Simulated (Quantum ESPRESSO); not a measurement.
# Phonon transport in ZnS (F-43m) with pw.x and phono3py

How well does the lattice of ZnS conduct heat, and how do the transport settings change the answer?

Experimental results on record:
- thermal conductivity 27 W/m/K near room temperature (given in “Combining the AFLOW GIBBS and Elastic Libraries to efficiently and robustly screen thermo-mechanical properties of solids”, 2017, arXiv:1611.05714)

Main program and level: Quantum ESPRESSO 7.5; DFT LDA, scalar-relativistic, plane waves, GBRV ultrasoft pseudopotentials.

The database entry behind the starting cell differs from later determinations by our own check (about 0.1 % short), so it need not match the best structure at ambient conditions.

## Step 1: The structure

Symmetry: F-43m, No. 216, cubic system. The conventional cell has a = 5.404 Å, b = 5.404 Å, c = 5.404 Å, α = 90.00°, β = 90.00°, γ = 90.00°. Nearest to Zn lie 4 S at 2.34 Å. S has 4 Zn at 2.34 Å nearest. Farther neighbours and most contacts between anions are not listed.

## Step 2: A first coarse run

Before spending time, one coarse run tells the gap and the pressure of the starting cell.

probe.in

```
&control
   calculation = 'scf'
   prefix = 'x'
   outdir = './tmp'
   pseudo_dir = './pseudo'
   tprnfor = .true.
   tstress = .true.
   verbosity = 'high'
/
&system
   ibrav = 0
   nat = 2
   ntyp = 2
   ecutwfc = 45.0
   ecutrho = 270.0
   occupations = 'smearing'
   smearing = 'gaussian'
   degauss = 0.01
/
&electrons
   conv_thr = 1.0d-07
   mixing_beta = 0.7
   electron_maxstep = 100
/
ATOMIC_SPECIES
 Zn     65.3800  Zn.upf
 S      32.0600  S.upf
CELL_PARAMETERS angstrom
     0.000000000    2.702000000    2.702000000
     2.702000000    0.000000000    2.702000000
     2.702000000    2.702000000    0.000000000
ATOMIC_POSITIONS crystal
 Zn     0.250000000   0.250000000   0.250000000
 S      0.000000000   0.000000000   0.000000000
K_POINTS automatic
 6 6 6 0 0 0
```

Command:

```
> OMP_NUM_THREADS=1 mpirun -n 8 pw.x -nk 8 -in probe.in > probe.out
```

The program printed:

```text
Program PWSCF v.7.5

     This program is part of the open-source Quantum ESPRESSO suite
     for quantum simulation of materials; please cite
         "P. Giannozzi et al., J. Phys.:Condens. Matter 21 395502 (2009);
         "P. Giannozzi et al., J. Phys.:Condens. Matter 29 465901 (2017);
         "P. Giannozzi et al., J. Chem. Phys. 152 154105 (2020);
     in publications or presentations arising from this work. More details at

     Message from routine setup:
     using ibrav=0 with symmetry is DISCOURAGED, use correct ibrav instead

     G-vector sticks info
     --------------------
     sticks:   dense  smooth     PW     G-vecs:    dense   smooth      PW
     Sum         955     649    199                19891    10969    1893

     Using Slab Decomposition

     bravais-lattice index     =            0
     lattice parameter (alat)  =       7.2210  a.u.
     unit-cell volume          =     266.2457 (a.u.)^3
     number of atoms/cell      =            2
     number of atomic types    =            2
     number of electrons       =        26.00
     number of Kohn-Sham states=           17
     kinetic-energy cutoff     =      45.0000  Ry
     charge density cutoff     =     270.0000  Ry
     scf convergence threshold =      1.0E-07
     mixing beta               =       0.7000
     number of iterations used =            8  plain     mixing
     Exchange-correlation=  SLA  PZ   NOGX NOGC
                           (   1   1   0   0   0   0   0)

     celldm(1)=   7.221031  celldm(2)=   0.000000  celldm(3)=   0.000000
     celldm(4)=   0.000000  celldm(5)=   0.000000  celldm(6)=   0.000000

     crystal axes: (cart. coord. in units of alat)
               a(1) = (   0.000000   0.707107   0.707107 )
               a(2) = (   0.707107   0.000000   0.707107 )
               a(3) = (   0.707107   0.707107   0.000000 )

     reciprocal axes: (cart. coord. in units 2 pi/alat)
               b(1) = ( -0.707107  0.707107  0.707107 )
               b(2) = (  0.707107 -0.707107  0.707107 )
               b(3) = (  0.707107  0.707107 -0.707107 )

     PseudoPot. # 1 for Zn read from file:
     ./pseudo/Zn.upf
     Pseudo is Ultrasoft, Zval = 20.0
     Using radial grid of  943 points,  6 beta functions with:
                l(1) =   0
                l(2) =   0
                l(3) =   1
                l(4) =   1
                l(5) =   2
                l(6) =   2
     Q(r) pseudized with  8 coefficients,  rinner =    1.100   1.100   1.100
                                                       1.100   1.100

     PseudoPot. # 2 for S  read from file:
     ./pseudo/S.upf
     Pseudo is Ultrasoft + core correction, Zval =  6.0
     Using radial grid of  907 points,  6 beta functions with:
                l(1) =   0
                l(2) =   0
                l(3) =   1
                l(4) =   1
                l(5) =   2
                l(6) =   2
     Q(r) pseudized with  8 coefficients,  rinner =    1.300   1.300   1.300
                                                       1.300   1.300

     atomic species   valence    mass     pseudopotential
     Zn               20.00    65.38000     Zn( 1.00)
     S                 6.00    32.06000     S ( 1.00)

     24 Sym. Ops. (no inversion) found

                                    s                        frac. trans.

      isym =  1     identity

 cryst.   s( 1) = (     1          0          0      )
                  (     0          1          0      )
                  (     0          0          1      )

 cart.    s( 1) = (  1.0000000 -0.0000000  0.0000000 )
                  ( -0.0000000  1.0000000  0.0000000 )
                  ( -0.0000000  0.0000000  1.0000000 )

      isym =  2     180 deg rotation - cart. axis [0,0,1]

 cryst.   s( 2) = (     0          1         -1      )
                  (     1          0         -1      )
                  (     0          0         -1      )

 cart.    s( 2) = ( -1.0000000  0.0000000  0.0000000 )
                  (  0.0000000 -1.0000000  0.0000000 )
                  (  0.0000000 -0.0000000  1.0000000 )

      isym =  3     180 deg rotation - cart. axis [0,1,0]

 cryst.   s( 3) = (     0         -1          1      )
                  (     0         -1          0      )
                  (     1         -1          0      )

 cart.    s( 3) = ( -1.0000000 -0.0000000 -0.0000000 )
                  (  0.0000000  1.0000000 -0.0000000 )
                  (  0.0000000  0.0000000 -1.0000000 )

      isym =  4     180 deg rotation - cart. axis [1,0,0]

 cryst.   s( 4) = (    -1          0          0      )
                  (    -1          0          1      )
                  (    -1          1          0      )

 cart.    s( 4) = (  1.0000000  0.0000000 -0.0000000 )
                  ( -0.0000000 -1.0000000 -0.0000000 )
                  ( -0.0000000 -0.0000000 -1.0000000 )

      isym =  5     120 deg rotation - cart. axis [-1,-1,-1]

 cryst.   s( 5) = (     0          0          1      )
[...]
cart.    s( 5) = (  0.0000000  1.0000000 -0.0000000 )
[...]
isym =  6     120 deg rotation - cart. axis [-1,1,1]

 cryst.   s( 6) = (     1         -1          0      )
[...]
cart.    s( 6) = ( -0.0000000 -1.0000000 -0.0000000 )
[...]
isym =  7     120 deg rotation - cart. axis [1,1,-1]

 cryst.   s( 7) = (    -1          1          0      )
[...]
cart.    s( 7) = ( -0.0000000  1.0000000  0.0000000 )
[...]
isym =  8     120 deg rotation - cart. axis [1,-1,1]

 cryst.   s( 8) = (     0          0         -1      )
[...]
cart.    s( 8) = (  0.0000000 -1.0000000  0.0000000 )
[...]
isym =  9     120 deg rotation - cart. axis [1,1,1]

 cryst.   s( 9) = (     0          1          0      )
[...]
cart.    s( 9) = ( -0.0000000  0.0000000  1.0000000 )
[...]
isym = 10     120 deg rotation - cart. axis [-1,1,-1]

 cryst.   s(10) = (    -1          0          1      )
[...]
cart.    s(10) = (  0.0000000 -0.0000000  1.0000000 )
[...]
isym = 11     120 deg rotation - cart. axis [1,-1,-1]

 cryst.   s(11) = (     1          0         -1      )
[...]
cart.    s(11) = (  0.0000000  0.0000000 -1.0000000 )
[...]
isym = 12     120 deg rotation - cart. axis [-1,-1,1]

 cryst.   s(12) = (     0         -1          0      )
[...]
cart.    s(12) = ( -0.0000000 -0.0000000 -1.0000000 )
[...]
1.0000   1.0000   1.0000   1.0000   1.0000   0.0000   0.0000   0.0000
     0.0000

          k = 0.2357 0.2357-0.2357 (  1362 PWs)   bands (ev):

  -117.6666 -72.2993 -72.2992 -72.2992  -5.9755   0.0895   0.0895   0.1609
     0.4941   0.4941   2.4919   5.7908   5.7908   9.6841  13.3444  13.3445
    14.0756

     occupation numbers
     1.0000   1.0000   1.0000   1.0000   1.0000   1.0000   1.0000   1.0000
     1.0000   1.0000   1.0000   1.0000   1.0000   0.0000   0.0000   0.0000
     0.0000

          k =-0.3536-0.3536 0.3536 (  1380 PWs)   bands (ev):

  -117.6666 -72.2995 -72.2993 -72.2993  -5.7006   0.1097   0.1097   0.5124
     0.5124   0.6872   1.0872   5.5965   5.5965   9.5556  13.2295  13.2295
    15.0867

     occupation numbers
     1.0000   1.0000   1.0000   1.0000   1.0000   1.0000   1.0000   1.0000
     1.0000   1.0000   1.0000   1.0000   1.0000   0.0000   0.0000   0.0000
     0.0000

          k = 0.2357 0.0000-0.0000 (  1371 PWs)   bands (ev):

[...]
13.7544

     occupation numbers
[...]
0.0000

          k = 0.3536 0.1179-0.1179 (  1353 PWs)   bands (ev):

[...]
14.3928

     occupation numbers
[...]
0.0000

          k =-0.2357-0.4714 0.4714 (  1356 PWs)   bands (ev):

[...]
14.6625

     occupation numbers
[...]
0.0000

          k =-0.1179-0.3536 0.3536 (  1355 PWs)   bands (ev):

[...]
14.2782

     occupation numbers
[...]
0.0000

          k = 0.0000-0.2357 0.2357 (  1354 PWs)   bands (ev):

[...]
occupation numbers
[...]
k = 0.4714 0.0000-0.0000 (  1347 PWs)   bands (ev):

[...]
occupation numbers
[...]
k =-0.1179-0.5893 0.5893 (  1358 PWs)   bands (ev):

[...]
occupation numbers
[...]
k =-0.0000-0.4714 0.4714 (  1360 PWs)   bands (ev):

[...]
occupation numbers
[...]
k =-0.7071 0.0000 0.0000 (  1362 PWs)   bands (ev):

[...]
18.2101

     occupation numbers
[...]
0.0000

          k =-0.2357-0.4714 0.7071 (  1348 PWs)   bands (ev):

[...]
15.9073

     occupation numbers
[...]
0.0000

          k =-0.1179-0.3536 0.5893 (  1358 PWs)   bands (ev):

  -117.6666 -72.2994 -72.2993 -72.2992  -5.4602   0.1287   0.2126   0.4291
     0.4740   0.8026   1.6968   3.6023   4.5589  11.6458  12.2090  13.8981
    15.7305

     occupation numbers
     1.0000   1.0000   1.0000   1.0000   1.0000   1.0000   1.0000   1.0000
     1.0000   1.0000   1.0000   1.0000   1.0000   0.0000   0.0000   0.0000
     0.0000

          k =-0.7071 0.2357 0.0000 (  1368 PWs)   bands (ev):

  -117.6666 -72.2994 -72.2993 -72.2993  -5.3746   0.0890   0.2820   0.3708
     0.5056   0.8434   1.7958   3.7988   3.8238  11.1242  11.6524  15.2714
    15.2792

     occupation numbers
     1.0000   1.0000   1.0000   1.0000   1.0000   1.0000   1.0000   1.0000
     1.0000   1.0000   1.0000   1.0000   1.0000   0.0000   0.0000   0.0000
     0.0000

     the Fermi energy is     7.6599 ev

!    total energy              =    -485.44864773 Ry
     estimated scf accuracy    <       0.00000007 Ry
     smearing contrib. (-TS)   =      -0.00000000 Ry
     internal energy E=F+TS    =    -485.44864773 Ry

     The total energy is F=E-TS. E is the sum of the following terms:
     one-electron contribution =    -454.68388070 Ry
     hartree contribution      =     233.80050458 Ry
     xc contribution           =     -49.96995881 Ry
     ewald contribution        =    -214.59531280 Ry

     convergence has been achieved in   6 iterations

     Forces acting on atoms (cartesian axes, Ry/au):

     atom    1 type  1   force =    -0.00000000   -0.00000000   -0.00000000
     atom    2 type  2   force =     0.00000000    0.00000000    0.00000000
     The non-local contrib.  to forces
     atom    1 type  1   force =     0.00000000    0.00000000    0.00000000
     atom    2 type  2   force =     0.00000000    0.00000000    0.00000000
     The ionic contribution  to forces
     atom    1 type  1   force =     0.00000000   -0.00000000    0.00000000
     atom    2 type  2   force =     0.00000000    0.00000000    0.00000000
     The local contribution  to forces
     atom    1 type  1   force =    -0.00000000   -0.00000000   -0.00000000
     atom    2 type  2   force =    -0.00000000   -0.00000000   -0.00000000
     The core correction contribution to forces
     atom    1 type  1   force =     0.00000000    0.00000000    0.00000000
     atom    2 type  2   force =     0.00000000   -0.00000000   -0.00000000
     The Hubbard contrib.    to forces
     atom    1 type  1   force =     0.00000000    0.00000000    0.00000000
     atom    2 type  2   force =     0.00000000    0.00000000    0.00000000
     The SCF correction term to forces
     atom    1 type  1   force =    -0.00000000   -0.00000000    0.00000000
     atom    2 type  2   force =    -0.00000000    0.00000000    0.00000000

     Total force =     0.000000     Total SCF correction =     0.000000

     Computing stress (Cartesian axis) and pressure

          total   stress  (Ry/bohr**3)                   (kbar)     P=      -51.72
  -0.00035156  -0.00000000  -0.00000000          -51.72       -0.00       -0.00
   0.00000000  -0.00035156   0.00000000            0.00      -51.72        0.00
  -0.00000000   0.00000000  -0.00035156           -0.00        0.00      -51.72

     kinetic stress (kbar)  17710.58      0.00      0.00
                                0.00  17710.58     -0.00
                                0.00     -0.00  17710.58

     local   stress (kbar) -13787.90      0.00      0.00
                                0.00 -13787.90      0.00
                                0.00      0.00 -13787.90

     nonloc. stress (kbar)    765.21     -0.00     -0.00
                               -0.00    765.21     -0.00
                               -0.00     -0.00    765.21

     hartree stress (kbar)  43059.52     -0.00     -0.00
                               -0.00  43059.52      0.00
                               -0.00      0.00  43059.52

     exc-cor stress (kbar)  -6064.74      0.00      0.00
                                0.00  -6064.74      0.00
                                0.00      0.00  -6064.74

     corecor stress (kbar)  -2211.93     -0.00      0.00
                               -0.00  -2211.93      0.00
                                0.00      0.00  -2211.93

     ewald   stress (kbar) -39522.46     -0.00      0.00
                               -0.00 -39522.46      0.00
                                0.00      0.00 -39522.46

     hubbard stress (kbar)      0.00      0.00      0.00
                                0.00      0.00      0.00
                                0.00      0.00      0.00

     DFT-D   stress (kbar)      0.00      0.00      0.00
[...]
XDM     stress (kbar)      0.00      0.00      0.00
[...]
dft-nl  stress (kbar)      0.00      0.00      0.00
                                0.00      0.00      0.00
                                0.00      0.00      0.00

     TS-vdW  stress (kbar)      0.00      0.00      0.00
                                0.00      0.00      0.00
                                0.00      0.00      0.00

     MDB     stress (kbar)      0.00      0.00      0.00
                                0.00      0.00      0.00
                                0.00      0.00      0.00

     3D-RISM stress (kbar)      0.00      0.00      0.00
                                0.00      0.00      0.00
                                0.00      0.00      0.00

     Writing all to output data dir ./tmp/x.save/ :
     XML data file, charge density, pseudopotentials, collected wavefunctions

   JOB DONE.
```

Run time: 1.9 s. Hardware: 8 MPI ranks of Arm Neoverse V1, shared host; 14 s of CPU time.

Numbers from this step:

```yaml
volume_per_atom: 19.73 Å³
pressure: -5.172 GPa
gap_on_the_k_mesh: 1.849 eV
```

The start is under -5.2 GPa at this level and looks like an insulator or semiconductor on this mesh.

(Continued in part 2 of 5.)

[Logs are printed without paths, hosts, clocks, repeated set-up lines and the standing remarks that a program may print on its own settings, such as how far it seeks lower states.]

[Hosts, paths, dates, database ids (printed as entryN), source tags and the programs' standing remarks are cut or masked in the printed files.]

[A step with changed settings may run another functional than the one named; its input shows which.]

[Of the runs on displaced cells, only some may be shown.]
